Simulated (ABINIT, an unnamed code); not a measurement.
# BaO (Fm-3m): zone-centre phonons, part 2 of 2

Aim: the zone-centre modes of BaO (Fm-3m).

ABINIT 10.8.3; DFT LDA, scalar-relativistic, plane waves, PseudoDojo norm-conserving pseudopotentials.

So far. Step 3 (Self-consistent run for the response): The cell stands at -0.47 GPa: the relaxation ran with a smoothed and higher cutoff and on another k mesh. Step 5 (Zone-centre response): The acoustic modes at Γ come out as far as 1.9 cm⁻¹ from zero, where they should vanish, a small numerical error; the Born charges miss their sum rule by 8.2e-4 e, which is good. The relaxed cell has a = 5.452 Å (conventional setting).

The database entry behind the starting cell differs from later determinations by our own check (0.1 to 0.3 % short, probably kX units), so it need not match the best structure at ambient conditions.

## 6. Zone-centre analysis

anaddb reads the merged derivatives, imposes the acoustic sum rule and charge neutrality, and adds the LO-TO term along chosen directions.

Input file anaddb.abi:

```
ddb_filepath "gamma_DDB"
output_file "anaddb.abo"
outdata_prefix "anaddb"
asr 1
chneut 1
enunit 2
eivec 1
nph1l 1
qph1l 0.0 0.0 0.0 1.0
dieflag 1
nph2l 3
qph2l 
    1.0 0.0 0.0 0.0
    0.0 0.0 1.0 0.0
    1.0 1.0 1.0 0.0
```

Input file mrgddb.in:

```
gamma_DDB
merged
2
dfpt_gammao_DS2_DDB
gso_DDB
```

Launch:

```console
$ mrgddb < mrgddb.in > mrgddb.log
$ OMP_NUM_THREADS=1 anaddb anaddb.abi > anaddb.log
```

anaddb.abo, the main output file:

```text
[banners, grids, parts of the stress and lines that vanish by symmetry left out]
-outvars_anaddb: echo values of input variables ----------------------

 Flags :
[...]
Dielectric Tensor and Effective Charges
[...]
Effective charge tensors after
[...]
Phonon wavevector (reduced coordinates) :  0.00000  0.00000  0.00000
 Phonon energies in Hartree :
[...]
Phonon energies in meV     :
-  0.000000E+00  0.000000E+00  0.000000E+00  1.216045E+01  1.216045E+01
-  1.216045E+01
 Phonon frequencies in cm-1    :
-  0.000000E+00  0.000000E+00  0.000000E+00  9.808067E+01  9.808067E+01
-  9.808067E+01
 Phonon frequencies in Thz     :
-  0.000000E+00  0.000000E+00  0.000000E+00  2.940385E+00  2.940385E+00
-  2.940385E+00
 Phonon energies in Kelvin  :
-  0.000000E+00  0.000000E+00  0.000000E+00  1.411162E+02  1.411162E+02
-  1.411162E+02
[...]
-  1  0.00000000E+00  0.00000000E+00  1.89152262E-03
-     0.00000000E+00  0.00000000E+00  0.00000000E+00
-  2  0.00000000E+00  0.00000000E+00  1.89152010E-03
-     0.00000000E+00  0.00000000E+00  0.00000000E+00
[...]
-  1  0.00000000E+00  1.89152262E-03  0.00000000E+00
-     0.00000000E+00  0.00000000E+00  0.00000000E+00
-  2  0.00000000E+00  1.89152010E-03  0.00000000E+00
-     0.00000000E+00  0.00000000E+00  0.00000000E+00
[...]
-  1  1.89152262E-03  0.00000000E+00  0.00000000E+00
-     0.00000000E+00  0.00000000E+00  0.00000000E+00
-  2  1.89152010E-03  0.00000000E+00  0.00000000E+00
-     0.00000000E+00  0.00000000E+00  0.00000000E+00
[...]
-  1  0.00000000E+00  0.00000000E+00 -6.45631695E-04
-     0.00000000E+00  0.00000000E+00  0.00000000E+00
-  2  0.00000000E+00 -1.57563110E-07  5.54163169E-03
-     0.00000000E+00  0.00000000E+00  0.00000000E+00
[...]
-  1  0.00000000E+00  6.45631695E-04  0.00000000E+00
-     0.00000000E+00  0.00000000E+00  0.00000000E+00
-  2  0.00000000E+00 -5.54163169E-03 -1.57563731E-07
-     0.00000000E+00  0.00000000E+00  0.00000000E+00
[...]
-  1  6.45631695E-04  0.00000000E+00  0.00000000E+00
-     0.00000000E+00  0.00000000E+00  0.00000000E+00
-  2 -5.54163169E-03  0.00000000E+00  0.00000000E+00
-     0.00000000E+00  0.00000000E+00  0.00000000E+00
[...]
-     1          0.000000     0.000000     0.000003     0.000003
-     2          0.000000     0.000003    -0.000000     0.000003
-     3          0.000003    -0.000000    -0.000000     0.000003
-     4          0.000034     0.000088    -3.100433     3.100433
-     5          0.000032     3.100433     0.000088     3.100433
-     6          3.100433    -0.000032     0.000034     3.100433
[...]
-   1     Real    0.0000E+00  0.0000E+00  0.0000E+00  0.0000E+00  0.0000E+00  0.0000E+00  0.0000E+00
[...]
-   2     Real    0.0000E+00  0.0000E+00  0.0000E+00  0.0000E+00  0.0000E+00  0.0000E+00  0.0000E+00
[...]
-   3     Real    0.0000E+00  0.0000E+00  0.0000E+00  0.0000E+00  0.0000E+00  0.0000E+00  0.0000E+00
[...]
-   4     Real    3.5153E-14  2.4189E-13  2.9921E-04  9.2212E-14 -3.2432E-09 -8.5073E-09  2.9921E-04
[...]
-   5     Real    3.1987E-14  2.9921E-04  2.4189E-13  3.0937E-09  8.7962E-14  8.5073E-09  2.9921E-04
[...]
-   6     Real    2.9921E-04  3.1989E-14  3.5151E-14 -3.0938E-09  3.2431E-09 -3.3533E-14  2.9921E-04
[...]
Phonon at Gamma, with non-analyticity in the
[...]
Phonon energies in Hartree :
[...]
Phonon energies in meV     :
-  0.000000E+00  0.000000E+00  0.000000E+00  1.216045E+01  1.216045E+01
-  5.002569E+01
 Phonon frequencies in cm-1    :
-  0.000000E+00  0.000000E+00  0.000000E+00  9.808067E+01  9.808067E+01
-  4.034844E+02
 Phonon frequencies in Thz     :
-  0.000000E+00  0.000000E+00  0.000000E+00  2.940385E+00  2.940385E+00
-  1.209616E+01
 Phonon energies in Kelvin  :
-  0.000000E+00  0.000000E+00  0.000000E+00  1.411162E+02  1.411162E+02
-  5.805240E+02
[...]
-  1  0.00000000E+00  0.00000000E+00  1.89152262E-03
-     0.00000000E+00  0.00000000E+00  0.00000000E+00
-  2  0.00000000E+00  0.00000000E+00  1.89152010E-03
-     0.00000000E+00  0.00000000E+00  0.00000000E+00
[...]
Phonon at Gamma, with non-analyticity in the
[...]
Phonon energies in Hartree :
[...]
Phonon energies in meV     :
-  0.000000E+00  0.000000E+00  0.000000E+00  1.216045E+01  1.216045E+01
-  5.002569E+01
 Phonon frequencies in cm-1    :
-  0.000000E+00  0.000000E+00  0.000000E+00  9.808067E+01  9.808067E+01
-  4.034844E+02
 Phonon frequencies in Thz     :
-  0.000000E+00  0.000000E+00  0.000000E+00  2.940385E+00  2.940385E+00
-  1.209616E+01
 Phonon energies in Kelvin  :
-  0.000000E+00  0.000000E+00  0.000000E+00  1.411162E+02  1.411162E+02
-  5.805240E+02
[...]
Phonon at Gamma, with non-analyticity in the
[...]
Phonon energies in Hartree :
[...]
Phonon energies in meV     :
-  0.000000E+00  0.000000E+00  0.000000E+00  1.216045E+01  1.216045E+01
-  5.002569E+01
 Phonon frequencies in cm-1    :
-  0.000000E+00  0.000000E+00  0.000000E+00  9.808067E+01  9.808067E+01
-  4.034844E+02
 Phonon frequencies in Thz     :
-  0.000000E+00  0.000000E+00  0.000000E+00  2.940385E+00  2.940385E+00
-  1.209616E+01
 Phonon energies in Kelvin  :
-  0.000000E+00  0.000000E+00  0.000000E+00  1.411162E+02  1.411162E+02
-  5.805240E+02
[...]
-  1  3.60426259E-06 -1.89148859E-03 -1.07436979E-05
-     0.00000000E+00  0.00000000E+00  0.00000000E+00
-  2  3.60346298E-06 -1.89148686E-03 -1.07444783E-05
-     0.00000000E+00  0.00000000E+00  0.00000000E+00
[...]
-  1  1.89151721E-03  3.58882005E-06  2.69904520E-06
-     0.00000000E+00  0.00000000E+00  0.00000000E+00
-  2  1.89151548E-03  3.58960971E-06  2.69983605E-06
-     0.00000000E+00  0.00000000E+00  0.00000000E+00
[...]
-  1  8.19448133E-05  4.10008667E-04 -4.91953480E-04
-     0.00000000E+00  0.00000000E+00  0.00000000E+00
-  2 -7.03354526E-04 -3.51921543E-03  4.22256995E-03
-     0.00000000E+00  0.00000000E+00  0.00000000E+00
[...]
-  1  5.20748088E-04 -3.31340334E-04 -1.89407754E-04
-     0.00000000E+00  0.00000000E+00  0.00000000E+00
-  2 -4.46972187E-03  2.84398382E-03  1.62573805E-03
-     0.00000000E+00  0.00000000E+00  0.00000000E+00
[...]
Direction                     Dielectric constant
[...]
0.00000   0.00000   1.00000     73.17919511
   1.00000   1.00000   1.00000     73.17919511
-
```

This step gave:

```
highest optical zone-centre mode (no LO-TO term) : 98.08 cm⁻¹
lowest optical zone-centre mode                  : 98.08 cm⁻¹
mean static dielectric constant                  : 73.18
highest mode moved by the LO-TO term             : 403.5 cm⁻¹
```

No LO-TO term; unit eigenvectors of the mass-weighted matrix, from anaddb's displacements. Modes at Γ, with each element's share of the kinetic energy:

```
mode  frequency (cm⁻¹)  symmetry  Ba %  O %
   1               0.0  acoustic    90   10
   2               0.0  acoustic    90   10
   3               0.0  acoustic    90   10
   4              98.1       T1u    10   90
   5              98.1       T1u    10   90
   6              98.1       T1u    10   90
```

Displacements in mode 4 (98.1 cm⁻¹), the largest set to 1:
```
Ba1  0.00  0.00 -0.12
O2   0.00  0.00  1.00
```

Trace of the oscillator strength, degenerate modes summed. Infrared lines, with heights relative to the strongest:

```
position (cm⁻¹)  lines merged  IR intensity, relative
             98             3                     100
```

Static dielectric tensor (ions relaxed, fixed cell):

```
73.18  0.00  0.00
 0.00 73.18  0.00
 0.00  0.00 73.18
```

The rule moves no optical mode by more than 0.2 cm⁻¹.

## 7. A second program

The same cell goes through another code at the same cutoff. The files are of one family, but the unnamed code's library holds files of its own making for some heavy elements, so those for Ba may differ. Its k mesh is centred on Γ.

This step: DFT LDA, scalar-relativistic, plane waves, norm-conserving pseudopotentials of its library (PseudoDojo's, some remade) (unnamed code).

Input file input.yaml:

```yaml
crystal:
  lattice:
    - [0.0, 2.7260986741, 2.7260986741]
    - [2.7260986741, 0.0, 2.7260986741]
    - [2.7260986741, 2.7260986741, 0.0]
  atoms:
    - { symbol: Ba, position: [0.0, 0.0, 0.0] }
    - { symbol: O, position: [0.5, 0.5, 0.5] }
kpoints:
  mp_grid: { grid: [8, 8, 8] }
hamiltonian:
  xc: lda
  pseudopotentials: { kind: nc, accuracy: standard }
scf:
  occupations: { method: fixed }
output:
  eigenvalues: true
basis:
  ecutwfc: 979.61
phonons:
  method: dfpt
  dielectric: true
  rigid_motions: translations
```

Launch:

```console
$ dft run input.yaml --threads 2 --pin off --max-ram 4096MiB --backend cpu --events-out ev --progress --plain --runs-dir out
```

Log:

```text
Warning: basis.ecutwfc = 979.61 eV is below the records' recommended 1142.878222 eV, and the density's cutoff is lower with it unless basis.ecutrho_ratio is high enough to keep the records' density cutoff: compare with a run at a higher cutoff
Engine: dft, x86_64-unknown-linux-gnu
Pseudopotentials: kind: nc
Pseudopotential: Ba, nc, valence charge 10, recommended cutoff 770 eV (normal), Ba.nc.paw (PseudoDojo's, or run here from an input of PseudoDojo's; its table is named by hamiltonian.pseudopotentials.accuracy)
Pseudopotential: O, nc, valence charge 6, recommended cutoff 1142.878222 eV (normal), O.nc.paw (PseudoDojo's, or run here from an input of PseudoDojo's; its table is named by hamiltonian.pseudopotentials.accuracy)
Functional definition: SPW92
  exchange = slater_x
  correlation = pw_c
Crystal: 2 atoms, lattice volume = 40.519 Å³
Basis set: ecut = 979.61 eV, 2741 PW (Γ), exchange–correlation on 80×80×80 points (8 copies of the dense FFT grid, shifted against one another)
Bands: 12, of which v1, the nominal top of the filled ones, is band 8 counted from 1 (7 counted from 0)
Symmetry: 48 space group operations
k-points: 59 of 512 (irreducible under 8 space group operations, time reversal used)
Non-local potential: Ba, projectors of the file, l = 0: 2, l = 1: 2, l = 2: 2, l = 3: 2
Non-local potential: O, projectors of the file, l = 0: 2, l = 1: 2, l = 2: 1
Initial density: superposition of atomic densities (chi_scale 0.1, normalization cell, long waves kept (reshape's long-wave potential 0.00 eV rms))
Initial wavefunctions: pseudopotential atomic-orbital guess
Functional: x = slater, c = lda
SCF iter   1: F=—  HF=-1216.975211 eV  |F-HF|=—  |Δ(HF+E_count)|=         —  Δρ=9.32e-2  dr2=3.01e0  ethr=3.10e-3  ⟨swp⟩=7.7  Hψ=5177  notcnv=0  defer=102
preconditioner: auto → none  [insulator: Δε(μ)=0.721 eV  Ē_g=12.945 eV  n_scr=14 (ndim 8)  ℏωp=21.8 eV  f_vac=0.000  ε∞_Penn≈3.8]
SCF iter   2: F=—  HF=-1217.116046 eV  |F-HF|=—  |Δ(HF+E_count)|=   1.41e-1  Δρ=8.97e-2  dr2=3.35e0  ethr=3.10e-3  ⟨swp⟩=4.9  Hψ=2363  notcnv=0  defer=113
SCF iter   3: F=—  HF=-1216.347456 eV  |F-HF|=—  |Δ(HF+E_count)|=   7.69e-1  Δρ=1.27e-2  dr2=7.64e-2  ethr=3.10e-3  ⟨swp⟩=3.3  Hψ=1450  notcnv=0  defer=109
SCF iter   4: F=—  HF=-1216.348238 eV  |F-HF|=—  |Δ(HF+E_count)|=   7.82e-4  Δρ=8.02e-3  dr2=3.64e-2  ethr=4.78e-4  ⟨swp⟩=2.9  Hψ=1326  notcnv=0  defer=112
SCF iter   5: F=—  HF=-1216.340515 eV  |F-HF|=—  |Δ(HF+E_count)|=   7.72e-3  Δρ=1.73e-3  dr2=1.81e-3  ethr=2.28e-4  ⟨swp⟩=2.4  Hψ=972  notcnv=0  defer=111
SCF iter   6: F=—  HF=-1216.340076 eV  |F-HF|=—  |Δ(HF+E_count)|=   4.39e-4  Δρ=3.09e-4  dr2=3.31e-5  ethr=1.13e-5  ⟨swp⟩=3.6  Hψ=1331  notcnv=0  defer=114
SCF iter   7: F=—  HF=-1216.340071 eV  |F-HF|=—  |Δ(HF+E_count)|=   4.92e-6  Δρ=1.79e-4  dr2=2.19e-5  ethr=2.07e-7  ⟨swp⟩=2.4  Hψ=1206  notcnv=0  defer=114
SCF iter   8: F=—  HF=-1216.340064 eV  |F-HF|=—  |Δ(HF+E_count)|=   6.93e-6  Δρ=1.83e-5  dr2=2.21e-7  ethr=1.37e-7  ⟨swp⟩=2.1  Hψ=814  notcnv=0  defer=106
SCF iter   9: F=—  HF=-1216.340066 eV  |F-HF|=—  |Δ(HF+E_count)|=   1.88e-6  Δρ=5.57e-6  dr2=1.17e-8  ethr=1.38e-9  ⟨swp⟩=3.0  Hψ=1275  notcnv=0  defer=94
SCF iter  10: F=—  HF=-1216.340066 eV  |F-HF|=—  |Δ(HF+E_count)|=   1.76e-9  Δρ=1.59e-6  dr2=1.27e-9  ethr=7.32e-11  ⟨swp⟩=2.4  Hψ=1152  notcnv=0  defer=94
SCF iter  11: F=—  HF=-1216.340066 eV  |F-HF|=—  |Δ(HF+E_count)|=  2.09e-10  Δρ=4.97e-7  dr2=1.25e-10  ethr=7.93e-12  ⟨swp⟩=2.3  Hψ=920  notcnv=0  defer=94
SCF iter  12: F=-1216.340066 eV  HF=-1216.340066 eV  |F-HF|=4.32e-12  |Δ(HF+E_count)|=  2.02e-11  Δρ=1.06e-7  dr2=4.58e-12  ethr=1.00e-12  ⟨swp⟩=19.2  Hψ=9271  notcnv=0
SCF 1 converged in 12 iterations: F = -1216.340066 eV  dr2 = 4.58e-12
DFPT response loops at Γ: preconditioner auto → none (the input reference at scf.mixing.eps_inf says where Resta's filter doesn't serve); β = 0.50; Broyden in place of MSR1
SCF converged after 12 iterations
Free energy (F): -1216.340066 eV
Harris-Foulkes:  -1216.340066 eV  (|F-HF|=4.32e-12)
Internal energy: -1216.340066 eV  (E = F + TS)
E sigma→0 (E₀):  -1216.340066 eV
Fermi energy:    8.920929 eV
--- Per-component energies (eV) ---
  E_band       = -9.138540
  E_kinetic    = 479.827438
  E_local      = -634.002319  (includes V_loc(G=0)·N_el)
  E_nonlocal   = 37.288793
  E_hartree    = 189.381548
  E_xc         = -292.743107
  E_vxc        = -271.015508  (∫ρ·V_xc dr)
  E_ewald      = -996.092419
  E_smearing   = -0.000000  (= −TS)
  E_closure    = 0.000000  (closes the sum)
  Σ components = -1216.340066   (vs F -1216.340066, Δ=0.00e0)
--- Band table (eV; the first three rows and the last of 59) ---
  k-point 0: bands = [... 4 lower, -1.1967, 8.3166, 8.3166, 8.3166, 12.4893, 13.5782, 13.5782, 13.5782]
  k-point 1: bands = [... 4 lower, -1.2170, 7.9825, 8.1204, 8.1204, 13.1192, 13.3613, 13.8569, 13.8569]
  k-point 2: bands = [... 4 lower, -1.2649, 7.3586, 7.7005, 7.7005, 13.1699, 14.6252, 14.6252, 14.7518]
  k-point 58: bands = [... 4 lower, -1.2526, 7.3384, 8.6604, 8.6604, 13.3235, 13.3235, 16.0430, 18.3163]
--- Phonons (Γ-DFPT): 2 representative perturbations + reference, on 59 of 512 k-points (Σ response iterations 6) ---
  k mesh reduced under 8 symmetry operations, with k and −k counted as one. Each operation leaves every solved perturbation unchanged. A smaller set is not considered because the run solves the response to a homogeneous field
  ASR residual: 1.907e-4 → 0.000e0 eV/Å²; symmetrization residual: 6.767e-8 eV/Å²
  ASR residual per site (eV/Å²): 1.56e-5 1.91e-4
  Γ frequencies (cm⁻¹): 0.00 0.00 0.00 77.30 77.30 77.30
  ε∞ (high-frequency dielectric tensor):
        4.259305    -0.000000    -0.000000
        0.000000     4.259305    -0.000000
        0.000000    -0.000000     4.259305
  ε⁰ (static dielectric tensor: ions relaxed, cell fixed):
      114.299673    -0.000000    -0.000000
       -0.000000   114.299673     0.000000
       -0.000000     0.000000   114.299673
  ε⁰ − ε∞ (ionic part):
      110.040368    -0.000000    -0.000000
       -0.000000   110.040368     0.000000
       -0.000000     0.000000   110.040368
  softest optical mode at Γ: 77.30 cm⁻¹; the repairs (sum rule, projections) moved no ω² at Γ by more than (1.80 cm⁻¹)²
  Born effective charges Z* (e; rows j = field, columns β = displacement):
    site 0:
         2.78532    0.00000   -0.00000
        -0.00000    2.78532   -0.00000
         0.00000    0.00000    2.78532
    site 1:
        -2.78532   -0.00000    0.00000
         0.00000   -2.78532    0.00000
         0.00000   -0.00000   -2.78532
  Z* charge neutrality: 8.428e-6 e pre-enforcement
  k-mesh period / interband length: 30.8 Å / 1.47 Å = 20.94 at k = (0.0000, 0.0000, 0.0000), direct gap 4.173 eV — 14 or more, which is no proof of convergence
  optical modes at Γ without the LO–TO term, one row a degenerate level:
      ω (cm⁻¹)  modes    IR ((D/Å)²/amu)
         77.30      3            37.4715
  optical modes at Γ + LO–TO along q̂ = [1.0000, 0.0000, 0.0000]:
      ω (cm⁻¹)  modes    IR ((D/Å)²/amu)
         77.30      2            24.9810
        400.42      1            12.4905
  optical modes at Γ + LO–TO along q̂ = [0.0000, 1.0000, 0.0000]:
      ω (cm⁻¹)  modes    IR ((D/Å)²/amu)
         77.30      2            24.9810
        400.42      1            12.4905
  optical modes at Γ + LO–TO along q̂ = [0.0000, 0.0000, 1.0000]:
      ω (cm⁻¹)  modes    IR ((D/Å)²/amu)
         77.30      2            24.9810
        400.42      1            12.4905
```

Run time: 21 s. Hardware: 2 threads; peak memory 0.66 GiB; 41 s of CPU time.

Numbers from this step:

```
gap on the k-mesh                                : 1.739 eV
sum-rule residual before enforcement             : 1.91e-4 eV/Å²
miss of the charge sum rule                      : 8.43e-6 e
highest optical zone-centre mode (no LO-TO term) : 77.3 cm⁻¹
lowest optical zone-centre mode                  : 77.3 cm⁻¹
mean high-frequency dielectric constant          : 4.259
largest Born charge in size (third of the trace) : 2.785 e
mean static dielectric constant                  : 114.3
highest mode moved by the LO-TO term             : 400.4 cm⁻¹
```

Transverse modes. Infrared lines, with heights relative to the strongest:

```
position (cm⁻¹)  label  IR intensity ((D/Å)²/amu), degenerate modes summed, relative
             77    T1u                                                           100
```

## 8. Side by side: ABINIT PseudoDojo and the unnamed code, library NC

Worked out from the results:

| Property | Result |
| --- | --- |
| root-mean-square difference | 20.8 cm⁻¹ |
| largest difference | 20.8 cm⁻¹ |

Optical modes, paired by symmetry label. Frequencies side by side, by row:

```
q (reciprocal lattice)  mode  ABINIT PseudoDojo (cm⁻¹)  unnamed, library NC (cm⁻¹)
                 0 0 0     4                      98.1                       77.3
                 0 0 0     5                      98.1                       77.3
                 0 0 0     6                      98.1                       77.3
```

The two runs side by side. Further quantities:

```
                                                                               quantity  ABINIT PseudoDojo  unnamed, library NC
                                                                                mean ε∞              4.324               4.259
largest Born charge in size (e; the first before, the second after the charge sum rule)              2.796               2.785
                                                       summed IR intensity ((D/Å)²/amu)              37.75               37.47
```

At the zone centre the largest difference (acoustic modes at Γ apart) is 21 % of the highest mode.

## 9. Results

| Quantity | Value |
| --- | --- |
| space group after relaxation | Fm-3m |
| volume per atom | 20.3 Å³ |
| highest optical zone-centre mode (no LO-TO term) | 98.1 cm⁻¹ |
| highest mode moved by the LO-TO term | 403.5 cm⁻¹ |
| mean high-frequency dielectric constant | 4.32 |
| largest Born charge in size (third of the trace) | 2.80 e |
| mean static dielectric constant | 73.2 |
| imaginary optical modes at the zone centre (no q mesh in this session) | none |
| largest difference from the unnamed code, library NC | 20.8 cm⁻¹ |

What this shows: At the LDA level the optical modes of BaO (Fm-3m) at the zone centre (no LO-TO term) lie at 98 cm⁻¹. On other potentials, and in a cell that was not relaxed for them, the second run differs strongly on some modes. The base run prints -0.47 GPa, mostly the error of a finite basis; the relaxation, with a smoothed and higher cutoff, had brought the cell to rest. Along the directions run, the highest mode that the macroscopic field moves lies at 403 cm⁻¹. Lattice motion raises the mean dielectric constant from 4.324 to 73.18. The Born charge of Ba is 2.796 e against a formal charge of +2: displacements drive charge along the bonds, a mark of mixed ionic and covalent bonding and of large LO-TO splittings. The Lyddane-Sachs-Teller relation holds: (ωLO/ωTO)² is 16.92 and ε₀/ε∞ is 16.92. ABINIT PseudoDojo and the unnamed code, library NC differ by 20.8 cm⁻¹ in the root mean square and by 20.8 cm⁻¹ at most, 21.2 % of the highest mode compared (acoustic modes at Γ left out); the two use different potentials, and the cell was not relaxed for the second set. These are harmonic frequencies at zero temperature: anharmonic shifts and linewidths and thermal expansion are left out. Spin-orbit coupling is left out, which can matter for the heavy elements here. The published file for Ba has no f projectors, which tends to make oxide cells too large. The unnamed code warns that the cutoff lies 14 % under the one recommended for these files; agreement at one cutoff is not convergence. The total energies of the two programs lie far apart, so at least one potential file in the unnamed code's library differs from the published one read by the first program.

[Host names and launcher messages were left out of these logs when they were recorded.]

[Logs are printed without paths, hosts, clocks, repeated set-up lines and the standing remarks that a program may print on its own settings, such as how far it seeks lower states.]

[Hosts, paths, dates, database ids (printed as entryN), source tags and the programs' standing remarks are cut or masked in the printed files.]
